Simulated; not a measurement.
Records of electronic-structure calculations.

```xyz
2
Lattice="0.000 2.532 2.532 2.532 0.000 2.532 2.532 2.532 0.000" Properties=species:S:1:pos:R:3 pbc="T T T" subject="SrO (Fm-3m): phonons and vibrational spectra" method="DFT LDA, scalar-relativistic, plane waves, PAW" program="unnamed code" settings_of_one_run="cutoff 420 eV, 8×8×8 k-mesh, 4×4×4 q-mesh, fixed occupations" cost="5 runs, 1.7 min in all on 4 threads of Arm Neoverse N1, shared host (the runs of this entry)" notes="The database entry behind the starting cell differs from later determinations by our own check (about 0.5 % short). With the macroscopic field of the longitudinal modes the top of the zone-centre spectrum lies at 472 cm⁻¹, against 216 cm⁻¹ without it. These are harmonic frequencies at zero temperature: anharmonic shifts, linewidths and thermal expansion are left out." space_group_after_relaxation_within_0p01_a="Fm-3m" volume_per_atom="16.2 Å³" gap_on_the_k_mesh="3.12 eV" highest_optical_mode_at_the_zone_centre_no_lo_to_term="216 cm⁻¹" top_of_the_zone_centre_spectrum_with_the_field="472 cm⁻¹" lowest_optical_zone_centre_mode="216 cm⁻¹" mean_high_frequency_dielectric_constant="3.88" mean_static_dielectric_constant="18.6" largest_born_charge_third_of_the_trace="2.47 e" lowest_mode_on_the_q_mesh_acoustic_modes_at_gamma_apart="84.5 cm⁻¹" highest_frequency_on_the_path_or_at_a_solved_wavevector="472 cm⁻¹" zero_point_energy_per_atom="42.1 meV" heat_capacity_at_300_k="22.3 J/(mol atoms K)" vibrational_entropy_at_300_k="26.9 J/(mol atoms K)" debye_temperature_second_moment="460 K" imaginary_modes_on_the_4x4x4_q_mesh="none"
Sr    2.532    2.532    2.532
O     0.000    0.000    0.000
```

[Logs are printed without paths, hosts, clocks, repeated set-up lines and the standing remarks that a program may print on its own settings, such as how far it seeks lower states.]

[Hosts, paths, dates, database ids (printed as entryN), source tags and the programs' standing remarks are cut or masked in the printed files.]
